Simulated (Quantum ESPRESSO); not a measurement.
# ZnSe (Stilleite) under biaxial strain, [111] free, part 2 of 3

How do the gap, the valleys and the masses of ZnSe (Stilleite) change in a film strained to its substrate, grown along [111]? The cell was relaxed beforehand at this level; its volume lies 3.5 % over that of the starting entry.

Quantum ESPRESSO 7.5; DFT PBE, spin-orbit coupling, plane waves, PseudoDojo fully relativistic norm-conserving pseudopotentials, table fr-pbe-0.4-standard.

So far, gap (eV): step 4 (band edges, strain +0 %) 1.03; step 6 (strain -0.005) 1.04; step 8 (strain 0.005) 0.987.

## (9) Cell, strain -1 %

The cell differs from the one that the last finished run ended in (α 60.4 → 59.3°, β 60.4 → 59.3°, γ 60.4 → 59.3°; other edges change by under 0.2 %).

Contents of relax.in:

```
&control
   calculation = 'relax'
   prefix = 'x'
   outdir = './tmp'
   pseudo_dir = './pseudo'
   tprnfor = .true.
   tstress = .true.
   forc_conv_thr = 1.5d-04
   etot_conv_thr = 1.0d-06
   nstep = 40
/
&system
   ibrav = 0
   nat = 2
   ntyp = 2
   ecutwfc = 86.0
   occupations = 'smearing'
   smearing = 'gaussian'
   degauss = 0.001
   noncolin = .true.
   lspinorb = .true.
/
&electrons
   conv_thr = 1.0d-10
   mixing_beta = 0.7
   electron_maxstep = 100
/
&ions
/
ATOMIC_SPECIES
 Zn     65.3800  Zn.upf
 Se     78.9710  Se.upf
CELL_PARAMETERS angstrom
     0.031183266    2.868631221    2.868631221
     2.868631221    0.031183266    2.868631221
     2.868631221    2.868631221    0.031183266
ATOMIC_POSITIONS crystal
 Zn     0.000000000   0.000000000   0.000000000
 Se     0.750000000   0.750000000   0.750000000
K_POINTS automatic
 6 6 6 0 0 0
```

Started as:

```bash
$ OMP_NUM_THREADS=1 mpirun -n 4 pw.x -nk 4 -in relax.in > relax.out
```

What it wrote:

```text
[banner, memory and clock lines left out]
Program PWSCF v.7.5

     Message from routine setup:
     using ibrav=0 with symmetry is DISCOURAGED, use correct ibrav instead

     G-vector sticks info

     bravais-lattice index     =            0
     lattice parameter (alat)  =       7.6666  a.u.
     unit-cell volume          =     313.4088 (a.u.)^3
     number of atoms/cell      =            2
     number of atomic types    =            2
[...]
bfgs converged in   6 scf cycles and   5 bfgs steps
     (criteria: energy <  1.0E-06 Ry, force <  1.5E-04 Ry/Bohr)

     End of BFGS Geometry Optimization

     Final energy             =    -660.5660172785 Ry

     File ./tmp/x.bfgs deleted, as requested
Begin final coordinates

ATOMIC_POSITIONS (crystal)
Zn              -0.0009037501       -0.0009037501       -0.0009037501
Se               0.7509037501        0.7509037501        0.7509037501
End final coordinates

     XML data file, charge density, pseudopotentials, collected wavefunctions
[key lines of the parts left out:]
!    total energy              =    -660.56601728 Ry
the Fermi energy is     8.6608 ev
convergence has been achieved in   3 iterations
```

It took 4.5 min on 4 MPI ranks of Arm Neoverse V1, shared host; peak memory 0.19 GiB.

The steps of the relaxation:

```
step  energy less that of the first step (eV)  largest force (eV/Å)
   1                                   0.0000                0.0894
   2                                  -0.0003                0.0715
   3                                  -0.0005                0.0518
   4                                  -0.0008                0.0214
   5                                  -0.0008                0.0004
   6                                  -0.0008                0.0003
```

The relaxed structure:

```xyz
2
Lattice="0.0312 2.8686 2.8686 2.8686 0.0312 2.8686 2.8686 2.8686 0.0312" Properties=species:S:1:pos:R:3 pbc="T T T"
Zn   -0.0052   -0.0052   -0.0052
Se    4.3315    4.3315    4.3315
```

With a free strain of +0.63 %, built into this cell, the stress on the free axis is gone.

## (10) Band edges, strain -1 %

Contents of bands.in:

```
&control
  verbosity = 'high'
   calculation = 'bands'
   prefix = 'x'
   outdir = './tmp'
   pseudo_dir = './pseudo'
/
&system
  nbnd = 52
   ibrav = 0
   nat = 2
   ntyp = 2
   ecutwfc = 86.0
   occupations = 'smearing'
   smearing = 'gaussian'
   degauss = 0.001
   noncolin = .true.
   lspinorb = .true.
/
&electrons
  diago_full_acc = .true.
  diago_thr_init = 1.0d-9
   conv_thr = 1.0d-10
   mixing_beta = 0.7
   electron_maxstep = 100
/
ATOMIC_SPECIES
 Zn     65.3800  Zn.upf
 Se     78.9710  Se.upf
CELL_PARAMETERS angstrom
     0.031183266    2.868631221    2.868631221
     2.868631221    0.031183266    2.868631221
     2.868631221    2.868631221    0.031183266
ATOMIC_POSITIONS crystal
 Zn    -0.000903750  -0.000903750  -0.000903750
 Se     0.750903750   0.750903750   0.750903750
K_POINTS crystal
 106
   0.000000000  0.000000000  0.000000000 1
   0.000039704  0.003652455  0.003652455 1
   0.003652455  0.000039704  0.003652455 1
   0.003652455  0.003652455  0.000039704 1
   0.002610750  0.002610750  0.005165351 1
  -0.002554601  0.002554601  0.000000000 1
   0.002610750  0.005165351  0.002610750 1
  -0.002554601  0.000000000  0.002554601 1
      [... 98 more points cut here ...]
```

Started as:

```bash
$ OMP_NUM_THREADS=1 mpirun -n 4 pw.x -nk 4 -in bands.in > bands.out
```

What it wrote:

```text
[banner, memory and clock lines left out]
Program PWSCF v.7.5

     Atomic positions and unit cell read from directory:
     ./tmp/x.save/

     Message from routine setup:
     using ibrav=0 with symmetry is DISCOURAGED, use correct ibrav instead

     G-vector sticks info

     bravais-lattice index     =            0
     lattice parameter (alat)  =       7.6666  a.u.
     unit-cell volume          =     313.4088 (a.u.)^3
     number of atoms/cell      =            2
     number of atomic types    =            2
     number of electrons       =        36.00
[...]
19.5317  19.5317  21.0685  21.0686

          k = 0.0000 0.0000 0.0052 (  4231 PWs)   bands (ev):

  -117.0772-117.0772 -73.3138 -73.3138 -70.2492 -70.2492 -70.2489 -70.2489
[...]
19.5317  19.5317  21.0685  21.0686

     [... levels at further points cut ...]
          k = 0.0112-0.0112-0.0112 (  4241 PWs)   bands (ev):

  -117.0772-117.0772 -73.3138 -73.3138 -70.2492 -70.2492 -70.2489 -70.2489
[...]
8.1598   8.1730   8.2245   8.2261   9.3259   9.3282  13.7560  13.7589
    13.9455  13.9480  14.0156  14.0158  17.9688  17.9690  19.5035  19.5045
    19.5061  19.5074  21.0863  21.0873

     XML data file, pseudopotentials, collected wavefunctions
```

Run time: 2.3 min. Hardware: 4 MPI ranks; peak memory 0.14 GiB.

Principal masses from central differences at 0.008 and 0.03 1/Å; none where several bands meet, where no mass tensor could be fitted or where the gap at the point is too small for a parabola; 0.04 and 0.08 1/Å away from Γ, extrapolated to zero step, since the plane-wave count jumps with k; none for the valence maximum, since another band lies close below it and the curvature changes within a few kT or between the two step lengths. Band extrema:

```
      band  point  k1  k2  k3  valleys in the zone  degeneracy  E - E_VBM (eV)  direct gap there (eV)  m1 (m_e)  m2 (m_e)  m3 (m_e)  DOS mass of one valley (m_e)  conductivity mass (m_e)  non-parabolicity (1/eV)
conduction      Γ   0   0   0                    1           2           1.048                  1.048    0.0889     0.091     0.091                        0.0903                   0.0903                     0.88
   valence      Γ   0   0   0                    1           2               0                  1.048         -         -         -                             -                        -                        -
```

The gap is 1.048 eV, +18 meV against the first member of the series.

## (11) Cell, strain +1 %

The cell differs from the one that the last finished run ended in (α 59.3 → 60.7°, β 59.3 → 60.7°, γ 59.3 → 60.7°; other edges change by under 0.2 %).

Changes to relax.in since step 9:

```diff
@@ -33,5 +33,5 @@
 CELL_PARAMETERS angstrom
-     0.031183266    2.868631221    2.868631221
-     2.868631221    0.031183266    2.868631221
-     2.868631221    2.868631221    0.031183266
+    -0.030711951    2.864058185    2.864058185
+     2.864058185   -0.030711951    2.864058185
+     2.864058185    2.864058185   -0.030711951
 ATOMIC_POSITIONS crystal
```

Started as:

```bash
$ OMP_NUM_THREADS=1 mpirun -n 4 pw.x -nk 4 -in relax.in > relax.out
```

What it wrote:

```text
[banner, memory and clock lines left out]
Program PWSCF v.7.5

     Message from routine setup:
     using ibrav=0 with symmetry is DISCOURAGED, use correct ibrav instead

     G-vector sticks info

     bravais-lattice index     =            0
     lattice parameter (alat)  =       7.6543  a.u.
     unit-cell volume          =     322.1824 (a.u.)^3
     number of atoms/cell      =            2
     number of atomic types    =            2
[...]
bfgs converged in   6 scf cycles and   5 bfgs steps
     (criteria: energy <  1.0E-06 Ry, force <  1.5E-04 Ry/Bohr)

     End of BFGS Geometry Optimization

     Final energy             =    -660.5660387920 Ry

     File ./tmp/x.bfgs deleted, as requested
Begin final coordinates

ATOMIC_POSITIONS (crystal)
Zn               0.0008361680        0.0008361680        0.0008361680
Se               0.7491638320        0.7491638320        0.7491638320
End final coordinates

     XML data file, charge density, pseudopotentials, collected wavefunctions
[key lines of the parts left out:]
!    total energy              =    -660.56603879 Ry
the Fermi energy is     8.0916 ev
convergence has been achieved in   3 iterations
```

It took 4.6 min on 4 MPI ranks; peak memory 0.19 GiB.

With a free strain of -0.61 %, built into this cell, the stress on the free axis is gone.

## (12) Band edges, strain +1 %

Contents of bands.in:

```
&control
  verbosity = 'high'
   calculation = 'bands'
   prefix = 'x'
   outdir = './tmp'
   pseudo_dir = './pseudo'
/
&system
  nbnd = 52
   ibrav = 0
   nat = 2
   ntyp = 2
   ecutwfc = 86.0
   occupations = 'smearing'
   smearing = 'gaussian'
   degauss = 0.001
   noncolin = .true.
   lspinorb = .true.
/
&electrons
  diago_full_acc = .true.
  diago_thr_init = 1.0d-9
   conv_thr = 1.0d-10
   mixing_beta = 0.7
   electron_maxstep = 100
/
ATOMIC_SPECIES
 Zn     65.3800  Zn.upf
 Se     78.9710  Se.upf
CELL_PARAMETERS angstrom
    -0.030711951    2.864058185    2.864058185
     2.864058185   -0.030711951    2.864058185
     2.864058185    2.864058185   -0.030711951
ATOMIC_POSITIONS crystal
 Zn     0.000836168   0.000836168   0.000836168
 Se     0.749163832   0.749163832   0.749163832
K_POINTS crystal
 106
   0.000000000  0.000000000  0.000000000 1
  -0.000039104  0.003646632  0.003646632 1
   0.003646632 -0.000039104  0.003646632 1
   0.003646632  0.003646632 -0.000039104 1
   0.002550908  0.002550908  0.005157117 1
  -0.002606209  0.002606209  0.000000000 1
   0.002550908  0.005157117  0.002550908 1
  -0.002606209  0.000000000  0.002606209 1
      [... 98 more points cut here ...]
```

Started as:

```bash
$ OMP_NUM_THREADS=1 mpirun -n 4 pw.x -nk 4 -in bands.in > bands.out
```

What it wrote:

```text
[banner, memory and clock lines left out]
Program PWSCF v.7.5

     Atomic positions and unit cell read from directory:
     ./tmp/x.save/

     Message from routine setup:
     using ibrav=0 with symmetry is DISCOURAGED, use correct ibrav instead

     G-vector sticks info

     bravais-lattice index     =            0
     lattice parameter (alat)  =       7.6543  a.u.
     unit-cell volume          =     322.1824 (a.u.)^3
     number of atoms/cell      =            2
     number of atomic types    =            2
     number of electrons       =        36.00
[...]
19.0649  19.0649  20.6045  20.6046

          k =-0.0000-0.0000 0.0052 (  4359 PWs)   bands (ev):

  -117.4293-117.4293 -73.6644 -73.6644 -70.5997 -70.5997 -70.5994 -70.5994
[...]
19.0649  19.0649  20.6045  20.6046

     [... levels at further points cut ...]
          k = 0.0112-0.0112-0.0112 (  4353 PWs)   bands (ev):

  -117.4293-117.4293 -73.6644 -73.6644 -70.5997 -70.5997 -70.5994 -70.5994
[...]
7.7490   7.7522   7.8214   7.8274   8.8142   8.8173  13.3749  13.3768
    13.4879  13.4881  13.6474  13.6492  17.4536  17.4537  19.0380  19.0392
    19.0407  19.0419  20.5980  20.5982

     XML data file, pseudopotentials, collected wavefunctions
```

The job ended after 2.3 min (4 MPI ranks; peak memory 0.14 GiB; 9.3 min of CPU time).

Principal masses from central differences at 0.008 and 0.03 1/Å; none where several bands meet, where no mass tensor could be fitted or where the gap at the point is too small for a parabola; 0.04 and 0.08 1/Å away from Γ, extrapolated to zero step, since the plane-wave count jumps with k; none for the valence maximum, since another band lies close below it and the curvature changes within a few kT or between the two step lengths. Band extrema:

```
      band  point  k1  k2  k3  valleys in the zone  degeneracy  E - E_VBM (eV)  direct gap there (eV)  m1 (m_e)  m2 (m_e)  m3 (m_e)  DOS mass of one valley (m_e)  conductivity mass (m_e)  non-parabolicity (1/eV)
conduction      Γ   0   0   0                    1           2          0.9438                 0.9438    0.0843    0.0843    0.0854                        0.0847                   0.0847                     0.96
   valence      Γ   0   0   0                    1           2               0                 0.9438         -         -         -                             -                        -                        -
```

The gap is 0.944 eV, -86 meV against the first member of the series.

## (13) Cell, strain -2 %

The cell differs from the one that the last finished run ended in (a 4.051 → 4.062 Å, b 4.051 → 4.062 Å, c 4.051 → 4.062 Å, α 60.7 → 58.5°, β 60.7 → 58.5°, γ 60.7 → 58.5°).

Changes to relax.in since step 11:

```diff
@@ -33,5 +33,5 @@
 CELL_PARAMETERS angstrom
-    -0.030711951    2.864058185    2.864058185
-     2.864058185   -0.030711951    2.864058185
-     2.864058185    2.864058185   -0.030711951
+     0.062919263    2.871706127    2.871706127
+     2.871706127    0.062919263    2.871706127
+     2.871706127    2.871706127    0.062919263
 ATOMIC_POSITIONS crystal
```

Started as:

```bash
$ OMP_NUM_THREADS=1 mpirun -n 4 pw.x -nk 4 -in relax.in > relax.out
```

What it wrote:

```text
[banner, memory and clock lines left out]
Program PWSCF v.7.5

     Message from routine setup:
     using ibrav=0 with symmetry is DISCOURAGED, use correct ibrav instead

     G-vector sticks info

     bravais-lattice index     =            0
     lattice parameter (alat)  =       7.6755  a.u.
     unit-cell volume          =     309.1263 (a.u.)^3
     number of atoms/cell      =            2
     number of atomic types    =            2
[...]
bfgs converged in   6 scf cycles and   5 bfgs steps
     (criteria: energy <  1.0E-06 Ry, force <  1.5E-04 Ry/Bohr)

     End of BFGS Geometry Optimization

     Final energy             =    -660.5651998589 Ry

     File ./tmp/x.bfgs deleted, as requested
Begin final coordinates

ATOMIC_POSITIONS (crystal)
Zn              -0.0018608365       -0.0018608365       -0.0018608365
Se               0.7518608365        0.7518608365        0.7518608365
End final coordinates

     XML data file, charge density, pseudopotentials, collected wavefunctions
[key lines of the parts left out:]
!    total energy              =    -660.56519986 Ry
the Fermi energy is     8.9228 ev
convergence has been achieved in   5 iterations
```

Wall time 4.9 min (4 MPI ranks); peak memory 0.18 GiB.

With a free strain of +1.29 %, built into this cell, the stress on the free axis is gone.

## (14) Band edges, strain -2 %

Contents of bands.in:

```
&control
  verbosity = 'high'
   calculation = 'bands'
   prefix = 'x'
   outdir = './tmp'
   pseudo_dir = './pseudo'
/
&system
  nbnd = 52
   ibrav = 0
   nat = 2
   ntyp = 2
   ecutwfc = 86.0
   occupations = 'smearing'
   smearing = 'gaussian'
   degauss = 0.001
   noncolin = .true.
   lspinorb = .true.
/
&electrons
  diago_full_acc = .true.
  diago_thr_init = 1.0d-9
   conv_thr = 1.0d-10
   mixing_beta = 0.7
   electron_maxstep = 100
/
ATOMIC_SPECIES
 Zn     65.3800  Zn.upf
 Se     78.9710  Se.upf
CELL_PARAMETERS angstrom
     0.062919263    2.871706127    2.871706127
     2.871706127    0.062919263    2.871706127
     2.871706127    2.871706127    0.062919263
ATOMIC_POSITIONS crystal
 Zn    -0.001860836  -0.001860836  -0.001860836
 Se     0.751860836   0.751860836   0.751860836
K_POINTS crystal
 106
   0.000000000  0.000000000  0.000000000 1
   0.000080111  0.003656370  0.003656370 1
   0.003656370  0.000080111  0.003656370 1
   0.003656370  0.003656370  0.000080111 1
   0.002642091  0.002642091  0.005170888 1
  -0.002528797  0.002528797  0.000000000 1
   0.002642091  0.005170888  0.002642091 1
  -0.002528797  0.000000000  0.002528797 1
      [... 98 more points cut here ...]
```

Started as:

```bash
$ OMP_NUM_THREADS=1 mpirun -n 4 pw.x -nk 4 -in bands.in > bands.out
```

What it wrote:

```text
[banner, memory and clock lines left out]
Program PWSCF v.7.5

     Atomic positions and unit cell read from directory:
     ./tmp/x.save/

     Message from routine setup:
     using ibrav=0 with symmetry is DISCOURAGED, use correct ibrav instead

     G-vector sticks info

     bravais-lattice index     =            0
     lattice parameter (alat)  =       7.6755  a.u.
     unit-cell volume          =     309.1263 (a.u.)^3
     number of atoms/cell      =            2
     number of atomic types    =            2
     number of electrons       =        36.00
[...]
19.7732  19.7733  21.2802  21.2803

          k =-0.0000-0.0000 0.0052 (  4151 PWs)   bands (ev):

  -116.8997-116.8997 -73.1372 -73.1372 -70.0727 -70.0727 -70.0721 -70.0721
[...]
19.7732  19.7733  21.2802  21.2803

     [... levels at further points cut ...]
          k = 0.0112-0.0112-0.0112 (  4153 PWs)   bands (ev):

  -116.8997-116.8997 -73.1372 -73.1372 -70.0727 -70.0727 -70.0721 -70.0721
[...]
8.3459   8.3681   8.4685   8.4701   9.5732   9.5773  13.8657  13.8691
    14.2056  14.2083  14.2916  14.2918  18.2387  18.2391  19.7432  19.7443
    19.7480  19.7493  21.3066  21.3077

     XML data file, pseudopotentials, collected wavefunctions
```

It took 2.1 min on 4 MPI ranks; peak memory 0.14 GiB.

Principal masses from central differences at 0.008 and 0.03 1/Å; none where several bands meet, where no mass tensor could be fitted or where the gap at the point is too small for a parabola; 0.04 and 0.08 1/Å away from Γ, extrapolated to zero step, since the plane-wave count jumps with k. Band extrema:

```
      band  point  k1  k2  k3  valleys in the zone  degeneracy  E - E_VBM (eV)  direct gap there (eV)  m1 (m_e)  m2 (m_e)  m3 (m_e)  DOS mass of one valley (m_e)  conductivity mass (m_e)  non-parabolicity (1/eV)
conduction      Γ   0   0   0                    1           2           1.052                  1.052    0.0893    0.0945    0.0945                        0.0927                   0.0927                     0.86
   valence      Γ   0   0   0                    1           2               0                  1.052     0.144     0.144      1.37                         0.305                    0.205                        -
```

The gap is 1.052 eV, +22 meV against the first member of the series.

## (15) Cell, strain +2 %

The cell differs from the one that the last finished run ended in (a 4.062 → 4.048 Å, b 4.062 → 4.048 Å, c 4.062 → 4.048 Å, α 58.5 → 61.4°, β 58.5 → 61.4°, γ 58.5 → 61.4°).

Changes to relax.in since step 13:

```diff
@@ -33,5 +33,5 @@
 CELL_PARAMETERS angstrom
-     0.062919263    2.871706127    2.871706127
-     2.871706127    0.062919263    2.871706127
-     2.871706127    2.871706127    0.062919263
+    -0.061041754    2.862389472    2.862389472
+     2.862389472   -0.061041754    2.862389472
+     2.862389472    2.862389472   -0.061041754
 ATOMIC_POSITIONS crystal
```

Started as:

```bash
$ OMP_NUM_THREADS=1 mpirun -n 4 pw.x -nk 4 -in relax.in > relax.out
```

What it wrote:

```text
[banner, memory and clock lines left out]
Program PWSCF v.7.5

     Message from routine setup:
     using ibrav=0 with symmetry is DISCOURAGED, use correct ibrav instead

     G-vector sticks info

     bravais-lattice index     =            0
     lattice parameter (alat)  =       7.6505  a.u.
     unit-cell volume          =     326.6521 (a.u.)^3
     number of atoms/cell      =            2
     number of atomic types    =            2
[...]
bfgs converged in   6 scf cycles and   5 bfgs steps
     (criteria: energy <  1.0E-06 Ry, force <  1.5E-04 Ry/Bohr)

     End of BFGS Geometry Optimization

     Final energy             =    -660.5653117230 Ry

     File ./tmp/x.bfgs deleted, as requested
Begin final coordinates

ATOMIC_POSITIONS (crystal)
Zn               0.0016184229        0.0016184229        0.0016184229
Se               0.7483815771        0.7483815771        0.7483815771
End final coordinates

     XML data file, charge density, pseudopotentials, collected wavefunctions
[key lines of the parts left out:]
!    total energy              =    -660.56531172 Ry
the Fermi energy is     7.7988 ev
convergence has been achieved in   4 iterations
```

Wall time 4.8 min (4 MPI ranks); peak memory 0.19 GiB.

With a free strain of -1.20 %, built into this cell, the stress on the free axis is gone.

(Continued in part 3 of 3.)

[Launcher and loader lines and one remark on files are left out of these logs.]

[Logs are printed without paths, hosts, clocks, repeated set-up lines and the standing remarks that a program may print on its own settings, such as how far it seeks lower states.]

[Hosts, paths, dates, database ids (printed as entryN), source tags and the programs' standing remarks are cut or masked in the printed files.]
